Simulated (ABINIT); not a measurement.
## SnS (Pnma): Bethe-Salpeter spectra with ABINIT

Aim: the absorption spectrum of SnS (Pnma) with electron-hole interaction, and what each part of the kernel does.

Method: PBE and many-body steps on it, plane waves, in ABINIT 10.8.3.

Most raw output is cut from this account.

## (1) Set-up

It takes space group Pnma (No. 62, orthorhombic). Conventional cell: a = 11.200 Å, b = 3.987 Å, c = 4.334 Å, α = 90.00°, β = 90.00°, γ = 90.00°. Nearest to Sn lie 3 S at 2.63 to 2.67 Å. Nearest to S lie 3 Sn at 2.63 to 2.67 Å. Farther neighbours and most contacts between anions are not listed.

The cell and positions come from the Crystallography Open Database and are kept as given unless a step says otherwise.

## (2) Empty states on the mesh, 1×4×4 mesh, 145 bands

This step: ABINIT 10.8.3; DFT, PBE, plane waves, norm-conserving pseudopotentials.

The sums over transitions need many empty states on a uniform mesh; this step solves for them.

Contents of run.abi:

```
acell 3*1.0 Angstrom
rprim 
  11.200000000000 0.000000000000 0.000000000000
  0.000000000000 3.987000000000 0.000000000000
  0.000000000000 0.000000000000 4.334000000000
ntypat 2
znucl 50 16
natom 8
typat 1 1 1 1 2 2 2 2
xred 
  0.119400000000 0.250000000000 0.119800000000
  0.380600000000 0.750000000000 0.619800000000
  0.619400000000 0.250000000000 0.380200000000
  0.880600000000 0.750000000000 0.880200000000
  0.850800000000 0.250000000000 0.479300000000
  0.649200000000 0.750000000000 0.979300000000
  0.350800000000 0.250000000000 0.020700000000
  0.149200000000 0.750000000000 0.520700000000
pp_dirpath "pseudos"
pseudos "Sn.upf, S.upf"
ecut 38
ngkpt 1 4 4
nshiftk 1
shiftk 0 0 0
kptopt 1
chksymbreak 0
iscf -2
irdden 1
istwfk *1
nband 145
nbdbuf 12
tolwfr 1e-09
nstep 60
prtvol 0
indata_prefix "in"
outdata_prefix "out"
tmpdata_prefix "tmp"
```

The run is started by

```
> OMP_NUM_THREADS=1 mpirun -n 4 abinit run.abi > log
```

It took 2.8 min on 4 MPI ranks of AMD EPYC 9R45, shared host; peak memory 0.7 GiB.

This step gave:

```yaml
gap: 1.028 eV
k_of_the_valence_top: 0, 0, 0.5
k_of_the_conduction_bottom: 0, 0, 0
least_direct_gap: 1.417 eV
k_points_computed: 9
lowest_point_of_the_top_converged_band_above_the_valence_top: 24.19 eV
```

On this mesh the gap is 1.028 eV.

The density comes from a self-consistent run that is not shown.

## (3) Screening, 1×4×4 mesh, 133 bands, screening to 81.6 eV

The RPA dielectric matrix is built and inverted for each q.

This step: RPA screening on PBE, plane waves, norm-conserving pseudopotentials.

run.abi: that of step 2 with these lines changed.

```diff
@@ -26,10 +26,11 @@
 chksymbreak 0
-iscf -2
-irdden 1
 istwfk *1
-nband 145
-nbdbuf 12
-tolwfr 1e-09
-nstep 60
-prtvol 0
+occopt 1
+irdwfk 1
+optdriver 3
+nband 133
+ecuteps 3
+inclvkb 2
+awtr 1
+symchi 1
 indata_prefix "in"
```

Elapsed: 2.5 min, on 4 MPI ranks; peak memory 4.4 GiB; 9.8 min of CPU time.

Numbers from this step:

```yaml
eps_infinity_with_local_fields_on_this_mesh_along_the_program_s_q_direction: 13.11
the_same_without_local_fields: 14.98
plasma_frequency: 28.25 eV
plane_waves_in_the_screening_matrix: 319
```

Local fields lower ε∞ by 12 %. On a Γ-centred mesh this coarse the value itself is usually too large, while a short band sum pulls it down.

## (4) Self-energy, 1×4×4 mesh, 133 bands, screening to 81.6 eV

The self-energy is evaluated for the states that the input lists, and the levels follow from it, in one-shot runs by the linearised quasiparticle equation.

This step: G0W0 on PBE, plane waves, norm-conserving pseudopotentials.

run.abi: that of step 3 with these lines changed.

```diff
@@ -29,8 +29,19 @@
 irdwfk 1
-optdriver 3
+optdriver 4
 nband 133
+gwcalctyp 0
+ecutsigx 38
+symsigma 1
+nkptgw 3
+kptgw 
+  0.0000000000 0.0000000000 0.5000000000
+  0.0000000000 0.0000000000 0.0000000000
+  0.0000000000 0.2500000000 0.0000000000
+bdgw 
+  55 58
+  55 58
+  55 58
 ecuteps 3
-inclvkb 2
-awtr 1
-symchi 1
+irdscr 1
+ppmodel 1
 indata_prefix "in"
```

The job ended after 29 s (4 MPI ranks; peak memory 4.1 GiB).

Numbers from this step:

```yaml
g0w0_gap_on_the_points_computed: 1.298 eV
starting_gap_on_the_mesh: 1.028 eV
k_of_the_valence_top: 0, 0, 0.5
k_of_the_conduction_bottom: 0, 0, 0
least_direct_g0w0_gap_on_the_computed_points: 1.650 eV
```

The gap on the mesh goes from 1.03 eV to 1.30 eV, a correction of +0.27 eV.

The gap opens by 0.270 eV; the next steps shift the empty bands rigidly by 0.270 eV.

## (5) Excitons

Light makes an electron and a hole together. The Bethe-Salpeter equation adds their screened attraction and their exchange, in a window of bands around the gap.

This step: Bethe-Salpeter equation on PBE with a scissors shift, plane waves, norm-conserving pseudopotentials.

run.abi: that of step 4 with these lines changed.

```diff
@@ -29,19 +29,17 @@
 irdwfk 1
-optdriver 4
-nband 133
-gwcalctyp 0
-ecutsigx 38
-symsigma 1
-nkptgw 3
-kptgw 
-  0.0000000000 0.0000000000 0.5000000000
-  0.0000000000 0.0000000000 0.0000000000
-  0.0000000000 0.2500000000 0.0000000000
-bdgw 
-  55 58
-  55 58
-  55 58
+optdriver 99
+bs_calctype 1
+mbpt_sciss 0.270 eV
+bs_loband 45
+nband 69
+bs_exchange_term 1
+bs_coulomb_term 11
+bs_coupling 0
+bs_algorithm 1
+bs_freq_mesh 0 8 0.05 eV
+zcut 0.15 eV
 ecuteps 3
+ecutwfn 19
+inclvkb 2
 irdscr 1
-ppmodel 1
 indata_prefix "in"
```

It took 4.4 min on 4 MPI ranks; peak memory 1.3 GiB.

Numbers from this step:

* direct gap of the transition levels: 1.687 eV
* transitions in the window: 2496
* first strong exciton (over a fiftieth of the strongest listed): 1.521 eV
* lowest state: 1.508 eV
* binding of the lowest state below the direct gap: 0.1790 eV
* Coulomb term of one mesh cell: 0.2140 eV

The binding is 0.84 times the screened Coulomb term of one mesh cell (0.21 eV), so it is not shown settled.

The lowest state lies at 1.508 eV, 0.179 eV under the direct gap.

Lines within 3 meV are set at the lowest of them, and the highest group, which the list may cut short, is left out. Exciton lines, with heights relative to the strongest:

```
position (eV)  oscillator strength, relative
        1.508                            0.0
        1.521                             26
        1.564                            0.3
        1.694                             34
        1.697                            0.0
        1.712                             19
        1.731                            0.0
        1.754                            100
        1.767                            0.0
        1.775                            0.0
        1.791                            1.9
        1.824                            0.0
        1.877                            0.0
        1.881                             18
        1.990                            0.1
```

The ε₂ has structure finer than the step of the table below, so its rows give means over 0.25 eV, whole bins alone (the curve runs from 0 to 7.95 eV). Peaks (eV: height): BSE 1.750: 27.2, 2.200: 32.6, 3.250: 19.1; no electron-hole interaction 1.950: 21.1, 2.450: 28.6, 4.200: 19.5; Kohn-Sham, no shift 1.700: 21.0, 2.200: 28.4, 3.200: 18.3, 3.900: 19.5.

Mean over the three Cartesian directions of q; broadening 0.15 eV; transition window only. Limits: finite bands, cutoff and mesh; no spin-orbit coupling; coarse k mesh; exciton not shown settled in the k mesh. Table of ε₂ by photon energy; means over each step:

| photon energy (eV) | BSE | no electron-hole interaction | Kohn-Sham, no shift |
| --- | --- | --- | --- |
| 0.25 | 0.262 | 0.171 | 0.250 |
| 0.50 | 0.578 | 0.368 | 0.556 |
| 0.75 | 1.04 | 0.634 | 1.02 |
| 1.00 | 1.91 | 1.06 | 1.96 |
| 1.25 | 4.21 | 1.91 | 4.88 |
| 1.50 | 12.3 | 4.54 | 13.0 |
| 1.75 | 24.5 | 12.1 | 19.1 |
| 2.00 | 24.6 | 19.3 | 21.3 |
| 2.25 | 31.3 | 20.6 | 27.3 |
| 2.50 | 26.0 | 27.4 | 23.8 |
| 2.75 | 20.7 | 24.2 | 16.7 |
| 3.00 | 15.7 | 17.3 | 14.7 |
| 3.25 | 18.0 | 14.5 | 17.3 |
| 3.50 | 14.4 | 17.4 | 15.8 |
| 3.75 | 14.4 | 15.7 | 19.1 |
| 4.00 | 14.9 | 19.0 | 18.6 |
| 4.25 | 11.8 | 18.8 | 15.0 |
| 4.50 | 8.28 | 15.4 | 10.7 |
| 4.75 | 8.06 | 10.9 | 9.91 |
| 5.00 | 7.32 | 10.0 | 8.41 |
| 5.25 | 6.00 | 8.54 | 7.37 |
| 5.50 | 5.90 | 7.39 | 8.07 |
| 5.75 | 6.26 | 8.04 | 7.44 |
| 6.00 | 5.45 | 7.56 | 7.03 |
| 6.25 | 5.88 | 6.97 | 6.62 |
| 6.50 | 5.15 | 6.76 | 5.29 |
| 6.75 | 4.31 | 5.39 | 4.67 |
| 7.00 | 4.06 | 4.68 | 3.90 |
| 7.25 | 2.69 | 4.03 | 2.40 |
| 7.50 | 1.92 | 2.48 | 2.07 |
| 7.75 | 1.84 | 2.08 | 2.03 |

## (6) Triplet (no exchange term)

run.abi: that of step 5 with these lines changed.

```diff
@@ -32,5 +32,5 @@
 mbpt_sciss 0.270 eV
-bs_loband 45
-nband 69
-bs_exchange_term 1
+bs_loband 47
+nband 66
+bs_exchange_term 0
 bs_coulomb_term 11
@@ -38,3 +38,3 @@
 bs_algorithm 1
-bs_freq_mesh 0 8 0.05 eV
+bs_freq_mesh 0 6 0.05 eV
 zcut 0.15 eV
```

Elapsed: 1.8 min, on 4 MPI ranks; peak memory 1.3 GiB.

The lowest triplet lies at 1.478 eV; without spin-orbit coupling triplets are dark, so no spectrum is read.

## (7) Beyond Tamm-Dancoff

run.abi: that of step 6 with these lines changed.

```diff
@@ -32,7 +32,7 @@
 mbpt_sciss 0.270 eV
-bs_loband 47
-nband 66
-bs_exchange_term 0
+bs_loband 49
+nband 65
+bs_exchange_term 1
 bs_coulomb_term 11
-bs_coupling 0
+bs_coupling 1
 bs_algorithm 1
```

The job ended after 2.4 min (4 MPI ranks; peak memory 1.3 GiB; 9.4 min of CPU time).

Numbers from this step:

```yaml
direct_gap_of_the_transition_levels: 1.687 eV
transitions_in_the_window: 1152
lowest_state: 1.51 eV
binding_of_the_lowest_state_below_the_direct_gap: 0.1771 eV
coulomb_term_of_one_mesh_cell: 0.2140 eV
```

The binding is 0.83 times the screened Coulomb term of one mesh cell (0.21 eV), so it is not shown settled.

The lowest state lies at 1.510 eV, 0.177 eV under the direct gap.

## (8) Model screening

run.abi: that of step 7 with these lines changed.

```diff
@@ -32,9 +32,9 @@
 mbpt_sciss 0.270 eV
-bs_loband 49
-nband 65
+bs_loband 45
+nband 69
 bs_exchange_term 1
-bs_coulomb_term 11
-bs_coupling 1
-bs_algorithm 1
-bs_freq_mesh 0 6 0.05 eV
+bs_coulomb_term 21
+bs_coupling 0
+bs_algorithm 2
+bs_freq_mesh 0 8 0.05 eV
 zcut 0.15 eV
@@ -43,3 +43,6 @@
 inclvkb 2
-irdscr 1
+mdf_epsinf 13.11
+irdden 1
+bs_haydock_niter 300
+bs_haydock_tol -0.02 0
 indata_prefix "in"
```

Wall time 4 min (4 MPI ranks); peak memory 1.3 GiB.

This step gave:

| Item | Value |
| --- | --- |
| direct gap of the transition levels | 1.687 eV |
| transitions in the window | 2496 |
| Coulomb term of one mesh cell | 0.2140 eV |

## (9) Empty states on the mesh, 2×4×4 mesh, 78 bands

This step: DFT, PBE, plane waves, norm-conserving pseudopotentials.

run.abi: that of step 8 with these lines changed.

```diff
@@ -21,28 +21,15 @@
 ecut 38
-ngkpt 1 4 4
+ngkpt 2 4 4
 nshiftk 1
-shiftk 0 0 0
-kptopt 1
+shiftk 0.11 0.21 0.31
+kptopt 3
 chksymbreak 0
+iscf -2
+irdden 1
 istwfk *1
-occopt 1
-irdwfk 1
-optdriver 99
-bs_calctype 1
-mbpt_sciss 0.270 eV
-bs_loband 45
-nband 69
-bs_exchange_term 1
-bs_coulomb_term 21
-bs_coupling 0
-bs_algorithm 2
-bs_freq_mesh 0 8 0.05 eV
-zcut 0.15 eV
-ecuteps 3
-ecutwfn 19
-inclvkb 2
-mdf_epsinf 13.11
-irdden 1
-bs_haydock_niter 300
-bs_haydock_tol -0.02 0
+nband 78
+nbdbuf 6
+tolwfr 1e-09
+nstep 60
+prtvol 0
 indata_prefix "in"
```

The job ended after 3.2 min (4 MPI ranks; peak memory 0.99 GiB).

Numbers from this step:

| Property | Result |
| --- | --- |
| gap | 1.143 eV |
| k of the valence top | 0.055, 0.0525, -0.4225 |
| k of the conduction bottom | 0.055, 0.0525, 0.0775 |
| least direct gap | 1.352 eV |
| k points computed | 32 |
| lowest point of the top converged band, above the valence top | 6.971 eV |

On this mesh the gap is 1.143 eV.

## (10) Denser, shifted k mesh (2×4×4)

This step: Bethe-Salpeter equation on PBE with a scissors shift, plane waves, norm-conserving pseudopotentials.

run.abi: that of step 9 with these lines changed.

```diff
@@ -26,10 +26,23 @@
 chksymbreak 0
-iscf -2
+istwfk *1
+occopt 1
+irdwfk 1
+optdriver 99
+bs_calctype 1
+mbpt_sciss 0.270 eV
+bs_loband 43
+nband 70
+bs_exchange_term 1
+bs_coulomb_term 21
+bs_coupling 0
+bs_algorithm 2
+bs_freq_mesh 0 8 0.05 eV
+zcut 0.15 eV
+ecuteps 3
+ecutwfn 19
+inclvkb 2
+mdf_epsinf 13.11
 irdden 1
-istwfk *1
-nband 78
-nbdbuf 6
-tolwfr 1e-09
-nstep 60
-prtvol 0
+bs_haydock_niter 300
+bs_haydock_tol -0.02 0
 indata_prefix "in"
```

Wall time 21 min (4 MPI ranks); peak memory 3.7 GiB; 85 min of CPU time.

This step gave:

| Item | Value |
| --- | --- |
| direct gap of the transition levels | 1.622 eV |
| transitions in the window | 6272 |
| Coulomb term of one mesh cell | 0.1698 eV |

Mean over the three Cartesian directions of q; broadening 0.15 eV; transition window only. Limits: finite bands, cutoff and mesh; no spin-orbit coupling; coarse k mesh; exciton not shown settled in the k mesh. ε₂ against photon energy; read off at these points:

```
photon energy (eV)    BSE  no electron-hole interaction  Kohn-Sham, no shift
              0.00      0                             0                    0
              0.20  0.138                         0.104                0.150
              0.40  0.292                         0.218                0.319
              0.60  0.482                         0.353                0.534
              0.80  0.745                         0.530                0.853
              1.00   1.17                         0.790                 1.43
              1.20   2.01                          1.23                 2.86
              1.40   4.36                          2.21                 6.14
              1.60   7.99                          5.00                 8.74
              1.80   12.8                          7.73                 16.5
              1.95   20.2                          11.1                 20.3
              2.00   22.2                          13.2                 20.2
              2.10   23.4                          17.8                 19.7
              2.20   22.6                          20.2                 18.2
              2.25   22.0                          20.2                 17.5
              2.40   20.0                          19.4                 17.7
              2.60   20.4                          17.2                 17.3
              2.80   19.0                          17.7                 16.3
              3.00   17.1                          16.9                 14.8
              3.20   16.7                          15.0                 15.6
              3.40   16.1                          15.8                 15.8
              3.60   15.9                          15.7                 16.7
              3.80   17.1                          16.0                 17.7
              4.00   14.8                          18.2                 16.6
              4.20   13.9                          16.7                 15.7
              4.40   11.8                          16.3                 13.5
              4.60   10.2                          14.1                 11.6
              4.80   8.18                          12.5                 9.71
              5.00   7.29                          10.1                 8.97
              5.20   7.06                          9.18                 8.50
              5.40   6.71                          8.74                 8.37
              5.60   6.64                          8.37                 8.16
              5.80   6.41                          8.25                 7.76
              6.00   6.03                          7.90                 6.63
              6.20   5.13                          7.12                 5.83
              6.40   4.62                          6.00                 5.26
              6.60   4.20                          5.52                 4.86
              6.80   4.09                          4.97                 4.37
              7.00   3.75                          4.56                 4.00
              7.20   3.61                          4.11                 3.81
              7.40   3.54                          3.93                 3.33
              7.60   3.05                          3.51                 2.95
              7.80   2.77                          3.03                 2.69
```

## (11) Empty states on the mesh, 2×6×6 mesh, 78 bands

This step: DFT, PBE, plane waves, norm-conserving pseudopotentials.

run.abi: that of step 10 with these lines changed.

```diff
@@ -21,3 +21,3 @@
 ecut 38
-ngkpt 2 4 4
+ngkpt 2 6 6
 nshiftk 1
@@ -26,23 +26,10 @@
 chksymbreak 0
+iscf -2
+irdden 1
 istwfk *1
-occopt 1
-irdwfk 1
-optdriver 99
-bs_calctype 1
-mbpt_sciss 0.270 eV
-bs_loband 43
-nband 70
-bs_exchange_term 1
-bs_coulomb_term 21
-bs_coupling 0
-bs_algorithm 2
-bs_freq_mesh 0 8 0.05 eV
-zcut 0.15 eV
-ecuteps 3
-ecutwfn 19
-inclvkb 2
-mdf_epsinf 13.11
-irdden 1
-bs_haydock_niter 300
-bs_haydock_tol -0.02 0
+nband 78
+nbdbuf 6
+tolwfr 1e-09
+nstep 60
+prtvol 0
 indata_prefix "in"
```

It took 6.2 min on 4 MPI ranks; peak memory 1.7 GiB; 25 min of CPU time.

Numbers from this step:

| Item | Value |
| --- | --- |
| gap | 0.9755 eV |
| k of the valence top | 0.055, 0.035, -0.4483 |
| k of the conduction bottom | 0.055, -0.2983, 0.0517 |
| least direct gap | 1.146 eV |
| k points computed | 72 |
| lowest point of the top converged band, above the valence top | 6.683 eV |

On this mesh the gap is 0.976 eV.

(Continued in part 2 of 2.)

[Paths, hosts, dates, memory and timing lines, banners, echoed tables and standing remarks are left out of the program output.]

[Logs are printed without paths, hosts, clocks, repeated set-up lines and the standing remarks that a program may print on its own settings, such as how far it seeks lower states.]

[Runs of the session that timed out or met a known fault of the program may be left out.]

[Hosts, paths, dates, database ids (printed as entryN), source tags and the programs' standing remarks are cut or masked in the printed files.]

[G0W0 gaps are taken among the corrected bands and points alone; a level outside them can change the order at an edge.]

[Where the unnamed code stands beside ABINIT at settings called matched, ABINIT's density can come from a denser mesh and the files from another edition; pairs whose starting gaps differed by over 0.03 eV were left out, so agreement reads better than it is.]
